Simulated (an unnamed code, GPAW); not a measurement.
**In2SeS (model structure): what the settings do to the optical spectrum**

Aim: to see which settings the spectrum of In2SeS (model structure) depends on. The structure is a model built here, which may or may not match a known phase. The cell is first relaxed with the unnamed code.

Calculated with GPAW 26.7.0; DFT, PBE, plane-wave PAW (GPAW data sets), scalar-relativistic, RPA, optical limit.

## Step 1: The starting structure

The cell holds 4 atoms: 2 In, 1 Se and 1 S. Its edges and angles: a = 3.943 Å, b = 3.943 Å, c = 34.141 Å, α = 90.0°, β = 90.0°, γ = 120.0°. The Se of the upper face replaced by S in a single layer of InSe. Vacuum lies along c. The height across the vacuum is the one that the program set for its solve, not the one typed.

## Step 2: Relaxation

Spectra hang on bond lengths, so the cell is first brought to its minimum.

This step: DFT, PBE, plane-wave PAW, default files, scalar-relativistic, relaxation (unnamed code).

input.yaml reads:

```yaml
crystal:
  lattice:
    - [3.9430565172, 0.0, 0.0]
    - [-1.9715282586, 3.4147871124, 0.0]
    - [0.0, 0.0, 21.30730456]
  atoms:
    - { symbol: In, position: [0.0, 0.0, 0.56387787] }
    - { symbol: In, position: [0.0, 0.0, 0.43612213] }
    - { symbol: Se, position: [0.3333333333, 0.6666666667, 0.37866672] }
    - { symbol: S, position: [0.3333333333, 0.6666666667, 0.62133328] }
  periodic: [true, true, false]
kpoints:
  mp_grid: { grid: [7, 7, 1] }
scf:
  occupations: { method: fermi_dirac, width: 0.05 }
hamiltonian:
  xc: pbe
output:
  forces: true
  stress: true
relax:
  f_tol: 0.02
  max_steps: 50
  cell: {}
```

Started as:

```sh
> dft run input.yaml --threads 1 --pin off --max-ram 4096MiB --backend cpu --events-out ev --progress --plain --runs-dir out
```

Numbers of over 12 decimals in the logs are rounded to 6 here.

The log of the run:

```text
[...]
cell:  # Å, volume = 473.8334 Å³
    - [4.003211, 0.0, 0]
    - [-2.001606, 3.466882, 0]
    - [0, 0, 34.141141]
  atoms:
    - { symbol: In, position: [0, 3.7007434152017775e-17, 0.354815] }
    - { symbol: In, position: [0, 3.7007434152017775e-17, 0.272038] }
    - { symbol: Se, position: [0.333333, 0.666667, 0.233445] }
    - { symbol: S, position: [0.333333, 0.666667, 0.387891] }
[key lines of the parts left out:]
SCF converged after 8 iterations
Free energy (F): -17568.916963 eV
Fermi energy:    -5.326962 eV
P = ½ c Tr σ = 0.0057 N/m
```

It took 62 s on 1 thread of Arm Neoverse V1, shared host; peak memory 0.55 GiB.

With the open boundary the program solves in a cell lengthened to 34.1 Å along the normal; volumes below are of that cell.

Relaxation path:

| step | energy less that of the first step (eV) | largest force component (eV/Å) | volume (Å³) |
| --- | --- | --- | --- |
| 1 | 0.0000 | 0.9506 | 459.70 |
| 2 | -0.0615 | 0.7003 | 467.34 |
| 3 | -0.1090 | 0.1487 | 470.42 |
| 4 | -0.1106 | 0.0127 | 472.25 |
| 5 | -0.1107 | 0.0051 | 473.83 |
| 6* | -0.1113 | 0.0050 | 473.83 |

Relaxation steps marked * repeat the geometry before them on a plane-wave basis chosen anew for their cell, so energy and pressure can jump there.

The run keeps the 6 symmetry operations that it works with, so distortions that break them were not tested.

| cell as run | before | after | change |
| --- | --- | --- | --- |
| a (Å) | 3.943 | 4.003 | +1.5 % |
| b (Å) | 3.943 | 4.003 | +1.5 % |

The atoms that moved most (Å, along periodic axes as changes of fractional coordinates times the final cell, across vacuum about the mean position):

| atom | dx | dy | dz | length |
| --- | --- | --- | --- | --- |
| In1 | 0.000 | 0.000 | 0.099 | 0.099 |
| Se3 | 0.000 | 0.000 | -0.098 | 0.098 |

Final coordinates:

```xyz
4
Lattice="4.0032 0.0000 0.0000 -2.0016 3.4669 0.0000 0.0000 0.0000 34.1411" Properties=species:S:1:pos:R:3
In    0.0000    0.0000   12.1138
In    0.0000    0.0000    9.2877
Se    0.0000    2.3113    7.9701
S     0.0000    2.3113   13.2430
```

The relaxation ends with a largest force component of 0.0050 eV/Å.

## Step 3: Ground state

First the ground state: is it a metal or has it a gap?

This step: DFT, PBE, plane-wave PAW (GPAW data sets), scalar-relativistic, ground state (GPAW 26.7.0).

The cell differs from the one that the last finished run ended in (c 34.141 → 21.307 Å).

gs.py reads:

```python
from ase import Atoms
from ase.dft.bandgap import bandgap
from gpaw import GPAW, PW, FermiDirac

atoms = Atoms(['In', 'In', 'Se', 'S'],
              cell=[[4.003211067677, -0.000000000029, 0.000000000000],
                    [-2.001605533814, 3.466882481334, 0.000000000000],
                    [0.000000000000, 0.000000000000, 21.307304560000]],
              scaled_positions=[[0.000000000000, 0.000000000000, 0.570738207200],
                                [0.000000000000, 0.000000000000, 0.438103152800],
                                [0.333333333333, 0.666666666667, 0.376264429400],
                                [0.333333333333, 0.666666666667, 0.623735570600]],
              pbc=[True, True, False])
atoms.calc = GPAW(mode=PW(450), xc='PBE', kpts={'size': (7, 7, 1), 'gamma': True},
                  occupations=FermiDirac(0.05), maxiter=150, txt='gs.txt')
print('energy (eV)', atoms.get_potential_energy())
print('Fermi level (eV)', atoms.calc.get_fermi_level())
print('valence electrons', atoms.calc.get_number_of_electrons())
print('gap (eV)', bandgap(atoms.calc, output=None)[0])
print('direct gap (eV)', bandgap(atoms.calc, direct=True, output=None)[0])
atoms.calc.write('gs.gpw')
```

Started as:

```sh
> OMP_NUM_THREADS=1 python gs.py
```

The log of the run:

```text
__  _  _
 | _ |_)|_||  |
 |__||  | ||/\| - 26.7.0

Versions:
  Python: 3.12.14
  ASE:    3.29.0
  Numpy:  2.5.5
  Scipy:  1.18.1
  Libxc:  7.0.0

Input parameters:
  mode=PW(ecut=450.000000),
  kpts=MonkhorstPack(size=(7, 7, 1), gamma=True),
  maxiter=150,
  occupations=Occupations(name='fermi-dirac', width=0.05, fixmagmom=False),
  xc=XC(name='PBE')

Diagonalizing LCAO Hamiltonian
Converting LCAO to pw mode

[...]
|         24 |         3.462 |     0.000 |
|         25 |         4.004 |     0.000 |

Gap: 1.498 eV
Transition (v -> c):
  (s=0, k=1, n=18, [0.14, 0.00, 0.00]) -> (s=0, k=0, n=19, [0.00, 0.00, 0.00])
Direct/indirect transitions are different
Direct gap: 1.579 eV
Transition at: (s=0, k=0, n=18, [0.00, 0.00, 0.00])
vacuum-level: 3.790  # V

--- standard output ---
energy (eV) -15.149583
Fermi level (eV) -1.538239
valence electrons 38.0
gap (eV) 1.498052
direct gap (eV) 1.579434
[key lines of the parts left out:]
Converged in 11 steps
Free energy:     -15.149583
dipole moment: (-15.484401, -22.081427, -0.024702)  # |e|*Ang
```

Numbers from this step:

| Quantity | Value |
| --- | --- |
| energy | -15.15 eV |
| Fermi energy | -1.538 eV |
| gap on the k-mesh | 1.498 eV |
| direct gap on the mesh | 1.579 eV |
| electrons | 38 |

There is a gap, 1.50 eV on this mesh (points off the mesh can give less), so no carriers' term is needed.

## Step 4: Bands for the response

The response needs many more empty bands than the density does.

This step: DFT, PBE, plane-wave PAW (GPAW data sets), scalar-relativistic, bands at fixed density (GPAW 26.7.0).

nscf.py reads:

```python
from ase.dft.bandgap import bandgap
from gpaw import GPAW, FermiDirac

calc = GPAW('gs.gpw').fixed_density(kpts={'size': (18, 18, 1), 'gamma': True}, nbands=73, convergence={'bands': 67},
                                    occupations=FermiDirac(0.001), txt='nscf.txt')
print('gap (eV)', bandgap(calc, output=None)[0])
print('direct gap (eV)', bandgap(calc, direct=True, output=None)[0])
print('top band over the Fermi level (eV)', min(calc.get_eigenvalues(kpt=k)[66] for k in range(len(calc.get_ibz_k_points()))) - calc.get_fermi_level())
calc.write('full.gpw', mode='all')
```

Started as:

```sh
> OMP_NUM_THREADS=1 python nscf.py
```

The log of the run:

```text
Diagonalizing LCAO Hamiltonian
Converting LCAO to pw mode
convergence criteria:
- Maximum integral of absolute [eigenst]ate change: 4e-08 eV^2 / valence electron
maximum number of iterations: 150

SCF iterations
|iter     |      energy | eigst |  dens |
|iter:   1||             | +3.45 |       |
|iter:   2||             | +2.09 |       |
|iter:   3||             | +1.19 |       |
[...]
|iter:  20||             | -6.97 |       |
|iter:  21||             | -7.29 |       |
|iter:  22||             | -7.59c|       |
SCF steps: 22
  __  _  _
 | _ |_)|_||  |
 |__||  | ||/\| - 26.7.0

Versions:
  Python: 3.12.14
  ASE:    3.29.0
  Numpy:  2.5.5
  Scipy:  1.18.1
  Libxc:  7.0.0

Input parameters:
  mode=PW(ecut=450.000000),
  convergence={'bands': 67},
  gpts=array([ 20,  20, 105]),
  kpts=MonkhorstPack(size=(18, 18, 1), gamma=True),
  maxiter=150,
  nbands=73,
  occupations=Occupations(name='fermi-dirac', width=0.001, fixmagmom=False),
  parallel={},
  xc=XC(name='PBE')

--- standard output ---
gap (eV) 1.495863
direct gap (eV) 1.579434
top band over the Fermi level (eV) 17.709517
```

This step gave:

| Item | Value |
| --- | --- |
| gap on the k-mesh | 1.496 eV |

## Step 5: Dielectric function, RPA

Transitions between filled and empty bands, summed over the zone, give the optical response, so mesh, band count and broadening shape it.

The induced potential is part of this response.

This step: DFT, PBE, plane-wave PAW (GPAW data sets), scalar-relativistic, RPA, optical limit (GPAW 26.7.0).

df.py reads:

```python
from gpaw.response.df import DielectricFunction

df = DielectricFunction('full.gpw', frequencies={'type': 'nonlinear', 'domega0': 0.03, 'omega2': 8},
                        ecut=80,
                        eta=0.1,
                        nbands=67,
                        truncation='2D',
                        txt='df.txt')
for direction in ['x', 'z']:
    df.get_polarizability(xc='RPA', direction=direction, filename=f'df_{direction}.csv')
```

Started as:

```sh
> OMP_NUM_THREADS=1 python df.py
```

The log of the run:

```text
Using integrator: PointIntegrator
NonLinearFrequencyDescriptor(from 0.000 to 33.871 eV, 411 points)
Nonperiodic BCs:  [False False  True]
Using integrator: PointIntegrator
NonLinearFrequencyDescriptor(from 0.000 to 33.871 eV, 411 points)
Nonperiodic BCs:  [False False  True]

Calculating chi0 body with:
    Ground state adapter containing:
    Number of spins: 1
    Number of kpoints: 324
    Number of irreducible kpoints: 37
    Number of completely occupied states: 19
    Number of partially occupied states: 19

    Linear response parametrization:
    q_c: [0.0, 0.0, 0.0]
[...]
Calculating chi0 optical extensions with:
    Ground state adapter containing:
    Number of spins: 1
    Number of kpoints: 324
    Number of irreducible kpoints: 37
    Number of completely occupied states: 19
    Number of partially occupied states: 19

    Linear response parametrization:
    Number of frequency points: 411
    Planewave cutoff: 80.0
    Number of bands: 67
    Number of planewaves: 457
    Broadening (eta): 0.1
Integrating chi0 head and wings.

Symmetries of q_c:
    Direct symmetries (Uq -> q): 6
    Indirect symmetries (TUq -> q): 6
In total 12 allowed symmetries.

37 groups of equivalent kpoints. 88.580247% reduction.

Integral kind: spectral function wings
```

This step gave:

- static polarisability along x: 3.810 Å
- strongest absorbance peak: 4.616 eV
- peak absorbance: 18.18 %

The absorbance of the free sheet, E ∥ x has structure finer than the step of the table below, so its rows give means over 0.5 eV, whole bins alone (the curve runs from 0 to 17.6 eV). Peaks (eV: height): 4.61: 18.2, 6.82: 15.7.

Values under the direct gap are tails of Lorentzian lines. Absorbance of the free sheet, E ∥ x against photon energy; means over each step:

| photon energy (eV) | absorbance of the free sheet, E ∥ x (%) |
| --- | --- |
| 0.5 | 0.00821 |
| 1.0 | 0.0378 |
| 1.5 | 0.176 |
| 2.0 | 0.970 |
| 2.5 | 1.82 |
| 3.0 | 4.72 |
| 3.5 | 9.48 |
| 4.0 | 14.0 |
| 4.5 | 17.7 |
| 5.0 | 14.2 |
| 5.5 | 12.3 |
| 6.0 | 13.3 |
| 6.5 | 14.2 |
| 7.0 | 12.8 |
| 7.5 | 10.1 |
| 8.0 | 8.89 |
| 8.5 | 7.01 |
| 9.0 | 6.40 |
| 9.5 | 6.69 |
| 10.0 | 7.12 |
| 10.5 | 5.50 |
| 11.0 | 5.12 |
| 11.5 | 4.33 |
| 12.0 | 3.44 |
| 12.5 | 3.05 |
| 13.0 | 2.84 |
| 13.5 | 2.79 |
| 14.0 | 2.53 |
| 14.5 | 2.70 |
| 15.0 | 2.92 |
| 15.5 | 3.10 |
| 16.0 | 3.14 |
| 16.5 | 3.31 |
| 17.0 | 2.89 |

## Step 6: Local-field cutoff, 15 eV

The size of the dielectric matrix is changed.

df.py reads:

```python
from gpaw.response.df import DielectricFunction

df = DielectricFunction('full.gpw', frequencies={'type': 'nonlinear', 'domega0': 0.03, 'omega2': 8},
                        ecut=15,
                        eta=0.1,
                        nbands=67,
                        truncation='2D',
                        txt='df.txt')
for direction in ['z']:
    df.get_polarizability(xc='RPA', direction=direction, filename=f'df_{direction}.csv')
```

Started as:

```sh
> OMP_NUM_THREADS=1 python df.py
```

The log of the run:

```text
Using integrator: PointIntegrator
NonLinearFrequencyDescriptor(from 0.000 to 33.871 eV, 411 points)
Nonperiodic BCs:  [False False  True]
Using integrator: PointIntegrator
NonLinearFrequencyDescriptor(from 0.000 to 33.871 eV, 411 points)
Nonperiodic BCs:  [False False  True]

Calculating chi0 body with:
    Ground state adapter containing:
    Number of spins: 1
    Number of kpoints: 324
    Number of irreducible kpoints: 37
    Number of completely occupied states: 19
    Number of partially occupied states: 19

    Linear response parametrization:
    q_c: [0.0, 0.0, 0.0]
[...]
Calculating chi0 optical extensions with:
    Ground state adapter containing:
    Number of spins: 1
    Number of kpoints: 324
    Number of irreducible kpoints: 37
    Number of completely occupied states: 19
    Number of partially occupied states: 19

    Linear response parametrization:
    Number of frequency points: 411
    Planewave cutoff: 15.0
    Number of bands: 67
    Number of planewaves: 43
    Broadening (eta): 0.1
Integrating chi0 head and wings.

Symmetries of q_c:
    Direct symmetries (Uq -> q): 6
    Indirect symmetries (TUq -> q): 6
In total 12 allowed symmetries.

37 groups of equivalent kpoints. 88.580247% reduction.

Integral kind: spectral function wings
```

The local-field cutoff is low, so local fields may not be converged.

The runs together. The Im polarisability per area by photon energy; read off at these points:

| photon energy (eV) | base run (Å) | local-field cutoff, 15 eV (Å) |
| --- | --- | --- |
| 0.00 | 0 | 0 |
| 0.50 | 5.6e-4 | 5.4e-4 |
| 1.00 | 0.00132 | 0.00128 |
| 1.50 | 0.00475 | 0.00452 |
| 2.00 | 0.0176 | 0.0162 |
| 2.50 | 0.0167 | 0.0154 |
| 3.00 | 0.0217 | 0.0201 |
| 3.50 | 0.0285 | 0.0289 |
| 4.00 | 0.0315 | 0.0348 |
| 4.50 | 0.0986 | 0.115 |
| 5.00 | 0.0710 | 0.0566 |
| 5.50 | 0.0556 | 0.0547 |
| 6.00 | 0.140 | 0.139 |
| 6.18 | 0.187 | 0.163 |
| 6.50 | 0.120 | 0.0996 |
| 7.00 | 0.0772 | 0.0710 |
| 7.50 | 0.0846 | 0.0787 |
| 8.00 | 0.164 | 0.153 |
| 8.50 | 0.193 | 0.202 |
| 9.00 | 0.300 | 0.318 |
| 9.50 | 0.376 | 0.363 |
| 10.00 | 0.265 | 0.287 |
| 10.50 | 0.343 | 0.373 |
| 11.00 | 0.679 | 0.713 |
| 11.50 | 0.682 | 0.734 |
| 11.79 | 0.858 | 0.890 |
| 12.00 | 0.842 | 0.843 |
| 12.50 | 0.860 | 0.938 |
| 13.00 | 1.29 | 1.34 |
| 13.34 | 1.39 | 1.36 |
| 13.50 | 1.30 | 1.26 |
| 14.00 | 1.16 | 0.975 |
| 14.50 | 0.835 | 0.694 |
| 15.00 | 0.689 | 0.633 |
| 15.50 | 0.582 | 0.527 |
| 16.00 | 0.465 | 0.455 |
| 16.50 | 0.524 | 0.538 |
| 17.00 | 0.484 | 0.556 |
| 17.50 | 0.325 | 0.396 |

## Step 7: Fewer bands

Transitions reach only as high as the empty bands summed, and the bands left out also lower the static response.

df.py reads:

```python
from gpaw.response.df import DielectricFunction

df = DielectricFunction('full.gpw', frequencies={'type': 'nonlinear', 'domega0': 0.03, 'omega2': 8},
                        ecut=80,
                        eta=0.1,
                        nbands=35,
                        truncation='2D',
                        txt='df.txt')
for direction in ['x']:
    df.get_polarizability(xc='RPA', direction=direction, filename=f'df_{direction}.csv')
```

Started as:

```sh
> OMP_NUM_THREADS=1 python df.py
```

The log of the run:

```text
Using integrator: PointIntegrator
NonLinearFrequencyDescriptor(from 0.000 to 24.968 eV, 364 points)
Nonperiodic BCs:  [False False  True]
Using integrator: PointIntegrator
NonLinearFrequencyDescriptor(from 0.000 to 24.968 eV, 364 points)
Nonperiodic BCs:  [False False  True]

Calculating chi0 body with:
    Ground state adapter containing:
    Number of spins: 1
    Number of kpoints: 324
    Number of irreducible kpoints: 37
    Number of completely occupied states: 19
    Number of partially occupied states: 19

    Linear response parametrization:
    q_c: [0.0, 0.0, 0.0]
[...]
Calculating chi0 optical extensions with:
    Ground state adapter containing:
    Number of spins: 1
    Number of kpoints: 324
    Number of irreducible kpoints: 37
    Number of completely occupied states: 19
    Number of partially occupied states: 19

    Linear response parametrization:
    Number of frequency points: 364
    Planewave cutoff: 80.0
    Number of bands: 35
    Number of planewaves: 457
    Broadening (eta): 0.1
Integrating chi0 head and wings.

Symmetries of q_c:
    Direct symmetries (Uq -> q): 6
    Indirect symmetries (TUq -> q): 6
In total 12 allowed symmetries.

37 groups of equivalent kpoints. 88.580247% reduction.

Integral kind: spectral function wings
```

Numbers from this step:

| Property | Result |
| --- | --- |
| static polarisability along x | 3.770 Å |
| strongest absorbance peak | 4.639 eV |
| peak absorbance | 18.06 % |

The runs together. Table of absorbance of the free sheet by photon energy; read off at these points:

| photon energy (eV) | base run (%) | fewer bands (%) |
| --- | --- | --- |
| 0.00 | 0 | 0 |
| 0.50 | 0.00741 | 0.00735 |
| 1.00 | 0.0356 | 0.0353 |
| 1.50 | 0.136 | 0.135 |
| 2.00 | 1.14 | 1.13 |
| 2.50 | 1.75 | 1.75 |
| 3.00 | 4.71 | 4.66 |
| 3.50 | 9.43 | 9.29 |
| 4.00 | 14.4 | 14.3 |
| 4.50 | 17.9 | 17.5 |
| 4.61 | 18.2 | 18.0 |
| 4.65 | 18.1 | 18.0 |
| 5.00 | 13.9 | 13.9 |
| 5.50 | 12.8 | - |
| 6.00 | 13.3 | - |
| 6.18 | 14.9 | - |
| 6.50 | 13.7 | - |
| 6.82 | 15.7 | - |
| 7.00 | 12.7 | - |
| 7.50 | 9.97 | - |
| 8.00 | 8.65 | - |
| 8.50 | 6.54 | - |
| 9.00 | 6.26 | - |
| 9.50 | 6.45 | - |
| 10.00 | 7.46 | - |
| 10.50 | 5.18 | - |
| 11.00 | 5.05 | - |
| 11.50 | 4.45 | - |
| 12.00 | 3.35 | - |
| 12.50 | 3.01 | - |
| 13.00 | 2.73 | - |
| 13.50 | 2.68 | - |
| 14.00 | 2.45 | - |
| 14.50 | 2.61 | - |
| 15.00 | 2.87 | - |
| 15.50 | 3.11 | - |
| 16.00 | 3.10 | - |
| 16.50 | 3.35 | - |
| 17.00 | 2.84 | - |
| 17.50 | 2.80 | - |

The static polarisability goes from 3.81 to 3.77 Å.

## Step 8: A changed input

In this try the input is made faulty on purpose, to show what that does.

df.py reads:

```python
from gpaw.response.df import DielectricFunction

df = DielectricFunction('full.gpw', frequencies={'type': 'nonlinear', 'domega0': 0.03, 'omega2': 8},
                        ecut=80,
                        eta=0.1,
                        nbands=67,
                        txt='df.txt')
for direction in ['z']:
    df.get_dielectric_function(xc='RPA', direction=direction, filename=f'df_{direction}.csv')
```

Started as:

```sh
> OMP_NUM_THREADS=1 python df.py
```

The log of the run:

```text
Using integrator: PointIntegrator
NonLinearFrequencyDescriptor(from 0.000 to 33.871 eV, 411 points)
Nonperiodic BCs:  [False False  True]
Using integrator: PointIntegrator
NonLinearFrequencyDescriptor(from 0.000 to 33.871 eV, 411 points)
Nonperiodic BCs:  [False False  True]

Calculating chi0 body with:
    Ground state adapter containing:
    Number of spins: 1
    Number of kpoints: 324
    Number of irreducible kpoints: 37
    Number of completely occupied states: 19
    Number of partially occupied states: 19

    Linear response parametrization:
    q_c: [0.0, 0.0, 0.0]
    Number of frequency points: 411
    Planewave cutoff: 80.0
    Number of bands: 67
    Number of planewaves: 457
    Broadening (eta): 0.1

Integrating chi0 body.

Symmetries of q_c:
    Direct symmetries (Uq -> q): 6
    Indirect symmetries (TUq -> q): 6
In total 12 allowed symmetries.

37 groups of equivalent kpoints. 88.580247% reduction.

Integral kind: spectral function

Calculating chi0 optical extensions with:
    Ground state adapter containing:
    Number of spins: 1
    Number of kpoints: 324
    Number of irreducible kpoints: 37
    Number of completely occupied states: 19
    Number of partially occupied states: 19

    Linear response parametrization:
    Number of frequency points: 411
    Planewave cutoff: 80.0
    Number of bands: 67
    Number of planewaves: 457
    Broadening (eta): 0.1
Integrating chi0 head and wings.

Symmetries of q_c:
    Direct symmetries (Uq -> q): 6
    Indirect symmetries (TUq -> q): 6
In total 12 allowed symmetries.

37 groups of equivalent kpoints. 88.580247% reduction.

Integral kind: spectral function wings
```

The run finished. A setting was moved off its sound value on purpose, so it serves as a test and not as the result.

The fault put into the input: no Coulomb truncation for a sheet.

The base run's input doesn't have this fault.

(Part 1 of 2 ends here.)

[Machine, clock and banner lines and Python warnings are left out of the logs.]

[Logs are printed without paths, hosts, clocks, repeated set-up lines and the standing remarks that a program may print on its own settings, such as how far it seeks lower states.]

[Hosts, paths, dates, database ids (printed as entryN), source tags and the programs' standing remarks are cut or masked in the printed files.]
